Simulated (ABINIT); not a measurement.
# BP (F-43m): G0W0 in ABINIT against the bands in the screening

Wanted: the cheapest bands in the screening that holds the gap of BP (F-43m).

Method: PBE and many-body steps on it, plane waves, in ABINIT 10.8.3.

## Step 1: Set-up

Symmetry: F-43m, No. 216, cubic system. The conventional cell has a = 4.538 Å, b = 4.538 Å, c = 4.538 Å, α = 90.00°, β = 90.00°, γ = 90.00°. Nearest to B lie 4 P at 1.97 Å. Nearest to P lie 4 B at 1.97 Å. Farther neighbours are not listed.

Coordinates:

```cif
data_structure
_symmetry_space_group_name_H-M 'P 1'
_symmetry_Int_Tables_number 1
_cell_length_a 3.2089
_cell_length_b 3.2089
_cell_length_c 3.2089
_cell_angle_alpha 60.000
_cell_angle_beta 60.000
_cell_angle_gamma 60.000
_cell_volume 23.36
loop_
_atom_site_label
_atom_site_type_symbol
_atom_site_fract_x
_atom_site_fract_y
_atom_site_fract_z
_atom_site_occupancy
B1 B 0.00000 0.00000 0.00000 1
P2 P 0.25000 0.25000 0.25000 1
```

The cell and positions come from the Crystallography Open Database and are kept as given unless a step says otherwise.

## Step 2: Screening, 6×6×6 mesh, 12 bands, screening to 106.1 eV

This step: ABINIT 10.8.3; RPA screening on PBE, plane waves, norm-conserving pseudopotentials.

The RPA dielectric matrix is built and inverted for each q.

Input file run.abi:

```
acell 3*1.0 Angstrom
rprim 
  0.000000000000 2.269000000000 2.269000000000
  2.269000000000 0.000000000000 2.269000000000
  2.269000000000 2.269000000000 0.000000000000
ntypat 2
znucl 5 15
natom 2
typat 1 2
xred 
  0.000000000000 0.000000000000 0.000000000000
  0.250000000000 0.250000000000 0.250000000000
pp_dirpath "pseudos"
pseudos "B.upf, P.upf"
ecut 34
ngkpt 6 6 6
nshiftk 1
shiftk 0 0 0
kptopt 1
chksymbreak 0
istwfk *1
occopt 1
irdwfk 1
optdriver 3
nband 12
ecuteps 3.9
inclvkb 2
awtr 1
symchi 1
indata_prefix "in"
outdata_prefix "out"
tmpdata_prefix "tmp"
```

Command:

```
OMP_NUM_THREADS=1 mpirun -n 4 abinit run.abi > log
```

The log of the run:

```text
.Version 10.8.3 of ABINIT. v10.8.2 released Aug 2026.

 Symmetries : space group F-4 3 m (#216); Bravais cF (face-center cubic)
[... echo of the input left out ...]
== DATASET  1 ==================================================================
-   mpi_nproc: 4, omp_nthreads: 1 (-1 if OMP is not activated)

--- !DatasetInfo
iteration_state: {dtset: 1, }
dimensions: {natom: 2, nkpt: 16, mband: 12, nsppol: 1, nspinor: 1, nspden: 1, mpw: 1524, }
cutoff_energies: {ecut:  34.0, pawecutdg:  -1.0, }
electrons: {nelect:   8.00000000E+00, charge:   0.00000000E+00, occopt:   1.00000000E+00, tsmear:   1.00000000E-02, }

 SCREENING: Calculation of the susceptibility and dielectric matrices

 Based on a program developped by R.W. Godby, V. Olevano, G. Onida, and L. Reining.
 Incorporated in ABINIT by V. Olevano, G.-M. Rignanese, and M. Torrent.
.Using double precision arithmetic ; gwpc =  8

[... cell and pseudopotentials left out ...]
--------------------------------------------------------------------------------

 ==== K-mesh for the wavefunctions ====
 Number of points in the irreducible wedge :    16
[... list of points left out ...]
 Together with 24 symmetry operations and time-reversal symmetry
 yields   216 points in the full Brillouin Zone.

 ==== Q-mesh for the screening function ====
 Number of points in the irreducible wedge :    16
[... list of points left out ...]
 Together with 24 symmetry operations and time-reversal symmetry
 yields   216 points in the full Brillouin Zone.

 setmesh: FFT mesh size selected  =    24x   24x   24
          total number of points  =        13824

 vcoul_init : cutoff-mode = AUXILIARY_FUNCTION
 q-points for optical limit:   1
     1)      0.000010    0.000020    0.000030

- screening: taking advantage of time-reversal symmetry
- Maximum band index for partially occupied states nbvw = 4
- Remaining bands to be divided among processors   nbcw = 8
- Number of bands treated by each node ~2

 Number of electrons calculated from density =    8.0000; Expected =    8.0000
 average of density, n =  0.050741
 r_s =    1.6757
 omega_plasma =   21.7288 [eV]

 calculating chi0 at frequencies [eV] :
  1    0.000000E+00    0.000000E+00
  2    0.000000E+00    2.172879E+01

--------------------------------------------------------------------------------
  q-point number  1        q = ( 0.000000, 0.000000, 0.000000) [r.l.u.]
--------------------------------------------------------------------------------
[... chi0 elements left out ...]
 For q-point:  0.000010 0.000020 0.000030
  dielectric constant =   9.6827
  dielectric constant without local fields =  10.6215

  Average fulfillment of the sum rule on Im[epsilon] for q-point    1 :     21.23  [%]
[... wings left out ...]
  q-point number  2        q = ( 0.166667, 0.000000, 0.000000) [r.l.u.]
--------------------------------------------------------------------------------
[... chi0 elements left out ...]
  Average fulfillment of the sum rule on Im[epsilon] for q-point    2 :     76.22  [%]

 [... 14 further q-points ...]
```

Wall time 8 s (4 MPI ranks of Arm Neoverse N1, shared host); peak memory 0.38 GiB.

Numbers from this step:

```
ε∞ with local fields, on this mesh, along the program's q direction : 9.683
the same without local fields                                       : 10.62
plasma frequency                                                    : 21.73 eV
plane waves in the screening matrix                                 : 59
```

Local fields lower ε∞ by 9 %.

## Step 3: 12 bands

The self-energy is evaluated for the states that the input lists, and the levels follow from it, in one-shot runs by the linearised quasiparticle equation.

This step: G0W0 on PBE, plane waves, norm-conserving pseudopotentials.

run.abi: that of step 2 with these lines changed.

```diff
@@ -23,8 +23,17 @@
 irdwfk 1
-optdriver 3
-nband 12
+optdriver 4
+nband 17
+gwcalctyp 0
+ecutsigx 34
+symsigma 1
+nkptgw 2
+kptgw 
+  0.0000000000 0.0000000000 0.0000000000
+  0.5000000000 0.5000000000 0.0000000000
+bdgw 
+  2 7
+  3 6
 ecuteps 3.9
-inclvkb 2
-awtr 1
-symchi 1
+irdscr 1
+ppmodel 1
 indata_prefix "in"
```

The log of the run:

```text
.Version 10.8.3 of ABINIT. v10.8.2 released Aug 2026.

 Symmetries : space group F-4 3 m (#216); Bravais cF (face-center cubic)
[... echo of the input left out ...]
== DATASET  1 ==================================================================
-   mpi_nproc: 4, omp_nthreads: 1 (-1 if OMP is not activated)

--- !DatasetInfo
iteration_state: {dtset: 1, }
dimensions: {natom: 2, nkpt: 16, mband: 17, nsppol: 1, nspinor: 1, nspden: 1, mpw: 1524, }
cutoff_energies: {ecut:  34.0, pawecutdg:  -1.0, }
electrons: {nelect:   8.00000000E+00, charge:   0.00000000E+00, occopt:   1.00000000E+00, tsmear:   1.00000000E-02, }

 SIGMA: Calculation of the GW corrections

 Based on a program developped by R.W. Godby, V. Olevano, G. Onida, and L. Reining.
 Incorporated in ABINIT by V. Olevano, G.-M. Rignanese, and M. Torrent.
.Using double precision arithmetic ; gwpc =  8

[... cell and pseudopotentials left out ...]
--------------------------------------------------------------------------------

 ==== K-mesh for the wavefunctions ====
 Number of points in the irreducible wedge :    16
[... list of points left out ...]
 Together with 24 symmetry operations and time-reversal symmetry
 yields   216 points in the full Brillouin Zone.

 ==== Q-mesh for screening function ====
 Number of points in the irreducible wedge :    16
[... list of points left out ...]
 Together with 24 symmetry operations and time-reversal symmetry
 yields   216 points in the full Brillouin Zone.

 vcoul_init : cutoff-mode = AUXILIARY_FUNCTION
 q-points for optical limit:   1
     1)      0.000010    0.000020    0.000030
 setmesh: FFT mesh size selected  =    32x   32x   32
          total number of points  =        32768

 Number of electrons calculated from density =    8.0000; Expected =    8.0000
 average of density, n =  0.050741
 r_s =    1.6757
 omega_plasma =   21.7288 [eV]

 === KS Band Gaps ===
  >>>> For spin  1
   Minimum direct gap =   3.4068 [eV], located at k-point      :   0.0000  0.0000  0.0000
   Fundamental gap    =   1.3473 [eV], Top of valence bands at :   0.0000  0.0000  0.0000
                                       Bottom of conduction at :   0.5000  0.5000  0.0000
 SIGMA fundamental parameters:
 PLASMON POLE MODEL  1
 number of plane-waves for SigmaX                 1459
 number of plane-waves for SigmaC and W             59
 number of plane-waves for wavefunctions          1459
 number of bands                                    17
 number of independent spin polarizations            1
 number of spinorial components                      1
 number of k-points in IBZ                          16
 number of q-points in IBZ                          16
 number of symmetry operations                      24
 number of k-points in BZ                          216
 number of q-points in BZ                          216
 number of frequencies for dSigma/dE                 9
 frequency step for dSigma/dE [eV]                0.25
 number of omega for Sigma on real axis              0
 max omega for Sigma on real axis  [eV]           0.00
 zcut for avoiding poles [eV]                     0.10

 EPSILON^-1 parameters (SCR file):
 dimension of the eps^-1 matrix on file             59
 dimension of the eps^-1 matrix used                59
 number of plane-waves for wavefunctions          1459
 number of bands                                    12
 number of q-points in IBZ                          16
 number of frequencies                               2
 number of real frequencies                          1
 number of imag frequencies                          1

 matrix elements of self-energy operator (all in [eV])

 Perturbative Calculation

--- !SelfEnergy_ee
iteration_state: {dtset: 1, }
kpoint     : [   0.000,    0.000,    0.000, ]
spin       : 1
KS_gap     :    3.407
QP_gap     :    4.302
Delta_QP_KS:    0.896
data: !SigmaeeData |
     Band     E0 <VxcDFT>   SigX SigC(E0)      Z dSigC/dE  Sig(E)    E-E0       E
        2   7.266 -13.300 -15.048   2.018   0.800  -0.250 -13.084   0.216   7.481
        3   7.266 -13.300 -15.048   2.018   0.800  -0.250 -13.084   0.216   7.481
        4   7.266 -13.300 -15.048   2.018   0.800  -0.250 -13.084   0.216   7.481
        5  10.672 -12.025  -7.238  -3.401   0.801  -0.248 -10.914   1.111  11.784
        6  10.672 -12.025  -7.238  -3.401   0.801  -0.248 -10.914   1.111  11.784
        7  10.672 -12.025  -7.238  -3.401   0.801  -0.248 -10.914   1.111  11.784

--- !SelfEnergy_ee
iteration_state: {dtset: 1, }
kpoint     : [   0.500,    0.500,    0.000, ]
spin       : 1
KS_gap     :    5.461
QP_gap     :    6.420
Delta_QP_KS:    0.959
data: !SigmaeeData |
     Band     E0 <VxcDFT>   SigX SigC(E0)      Z dSigC/dE  Sig(E)    E-E0       E
        3   3.152 -12.497 -15.992   3.336   0.776  -0.289 -12.620  -0.123   3.029
        4   3.152 -12.497 -15.992   3.336   0.776  -0.289 -12.620  -0.123   3.029
        5   8.613 -10.826  -6.523  -3.273   0.812  -0.232  -9.990   0.836   9.449
        6   8.933 -10.680  -6.271  -3.319   0.817  -0.223  -9.789   0.891   9.823

== END DATASET(S) ==============================================================
================================================================================

 -outvars: echo values of variables after computation  --------
           etotal      0.0000000000E+00
            nband          17
             nkpt          16
          spgroup         216
 [... the other variables as echoed above ...]

 Calculation completed.
```

Run time: 3.8 s. Hardware: 4 MPI ranks; peak memory 0.43 GiB; 15 s of CPU time.

Numbers from this step:

* G0W0 gap on the points computed: 1.968 eV
* starting gap on the mesh: 1.347 eV
* k of the valence top: 0, 0, 0
* k of the conduction bottom: 0.5, 0.5, 0
* Z at the valence top: 0.8
* Z at the conduction bottom: 0.812
* least direct G0W0 gap on the computed points: 4.303 eV

The gap on the mesh goes from 1.35 eV to 1.97 eV, a correction of +0.62 eV.

## Step 4: Screening, 6×6×6 mesh, 17 bands, screening to 106.1 eV

This step: RPA screening on PBE, plane waves, norm-conserving pseudopotentials.

run.abi: that of step 3 with these lines changed.

```diff
@@ -23,17 +23,8 @@
 irdwfk 1
-optdriver 4
+optdriver 3
 nband 17
-gwcalctyp 0
-ecutsigx 34
-symsigma 1
-nkptgw 2
-kptgw 
-  0.0000000000 0.0000000000 0.0000000000
-  0.5000000000 0.5000000000 0.0000000000
-bdgw 
-  2 7
-  3 6
 ecuteps 3.9
-irdscr 1
-ppmodel 1
+inclvkb 2
+awtr 1
+symchi 1
 indata_prefix "in"
```

The log of the run:

```text
.Version 10.8.3 of ABINIT. v10.8.2 released Aug 2026.

 Symmetries : space group F-4 3 m (#216); Bravais cF (face-center cubic)
[... echo of the input left out ...]
== DATASET  1 ==================================================================
-   mpi_nproc: 4, omp_nthreads: 1 (-1 if OMP is not activated)

--- !DatasetInfo
iteration_state: {dtset: 1, }
dimensions: {natom: 2, nkpt: 16, mband: 17, nsppol: 1, nspinor: 1, nspden: 1, mpw: 1524, }
cutoff_energies: {ecut:  34.0, pawecutdg:  -1.0, }
electrons: {nelect:   8.00000000E+00, charge:   0.00000000E+00, occopt:   1.00000000E+00, tsmear:   1.00000000E-02, }

 SCREENING: Calculation of the susceptibility and dielectric matrices

 Based on a program developped by R.W. Godby, V. Olevano, G. Onida, and L. Reining.
 Incorporated in ABINIT by V. Olevano, G.-M. Rignanese, and M. Torrent.
.Using double precision arithmetic ; gwpc =  8

[... cell and pseudopotentials left out ...]
--------------------------------------------------------------------------------

 ==== K-mesh for the wavefunctions ====
 Number of points in the irreducible wedge :    16
[... list of points left out ...]
 Together with 24 symmetry operations and time-reversal symmetry
 yields   216 points in the full Brillouin Zone.

 ==== Q-mesh for the screening function ====
 Number of points in the irreducible wedge :    16
[... list of points left out ...]
 Together with 24 symmetry operations and time-reversal symmetry
 yields   216 points in the full Brillouin Zone.

 setmesh: FFT mesh size selected  =    24x   24x   24
          total number of points  =        13824

 vcoul_init : cutoff-mode = AUXILIARY_FUNCTION
 q-points for optical limit:   1
     1)      0.000010    0.000020    0.000030

- screening: taking advantage of time-reversal symmetry
- Maximum band index for partially occupied states nbvw = 4
- Remaining bands to be divided among processors   nbcw = 13
- Number of bands treated by each node ~3

 Number of electrons calculated from density =    8.0000; Expected =    8.0000
 average of density, n =  0.050741
 r_s =    1.6757
 omega_plasma =   21.7288 [eV]

 calculating chi0 at frequencies [eV] :
  1    0.000000E+00    0.000000E+00
  2    0.000000E+00    2.172879E+01

--------------------------------------------------------------------------------
  q-point number  1        q = ( 0.000000, 0.000000, 0.000000) [r.l.u.]
--------------------------------------------------------------------------------
[... chi0 elements left out ...]
 For q-point:  0.000010 0.000020 0.000030
  dielectric constant =   9.7033
  dielectric constant without local fields =  10.6362

  Average fulfillment of the sum rule on Im[epsilon] for q-point    1 :     35.66  [%]
[... wings left out ...]
  q-point number  2        q = ( 0.166667, 0.000000, 0.000000) [r.l.u.]
--------------------------------------------------------------------------------
[... chi0 elements left out ...]
  Average fulfillment of the sum rule on Im[epsilon] for q-point    2 :     79.84  [%]

 [... 14 further q-points ...]
```

Elapsed: 13 s, on 4 MPI ranks; peak memory 0.41 GiB.

Numbers from this step:

```
ε∞ with local fields, on this mesh, along the program's q direction : 9.703
the same without local fields                                       : 10.64
plasma frequency                                                    : 21.73 eV
plane waves in the screening matrix                                 : 59
```

[end of part 1 of 2]

[Paths, hosts, dates, memory and timing lines, banners, echoed tables and standing remarks are left out of the program output.]

[Logs are printed without paths, hosts, clocks, repeated set-up lines and the standing remarks that a program may print on its own settings, such as how far it seeks lower states.]

[Runs of the session that timed out or met a known fault of the program may be left out.]

[Hosts, paths, dates, database ids (printed as entryN), source tags and the programs' standing remarks are cut or masked in the printed files.]

[G0W0 gaps are taken among the corrected bands and points alone; a level outside them can change the order at an edge.]

[Where the unnamed code stands beside ABINIT at settings called matched, ABINIT's density can come from a denser mesh and the files from another edition; pairs whose starting gaps differed by over 0.03 eV were left out, so agreement reads better than it is.]
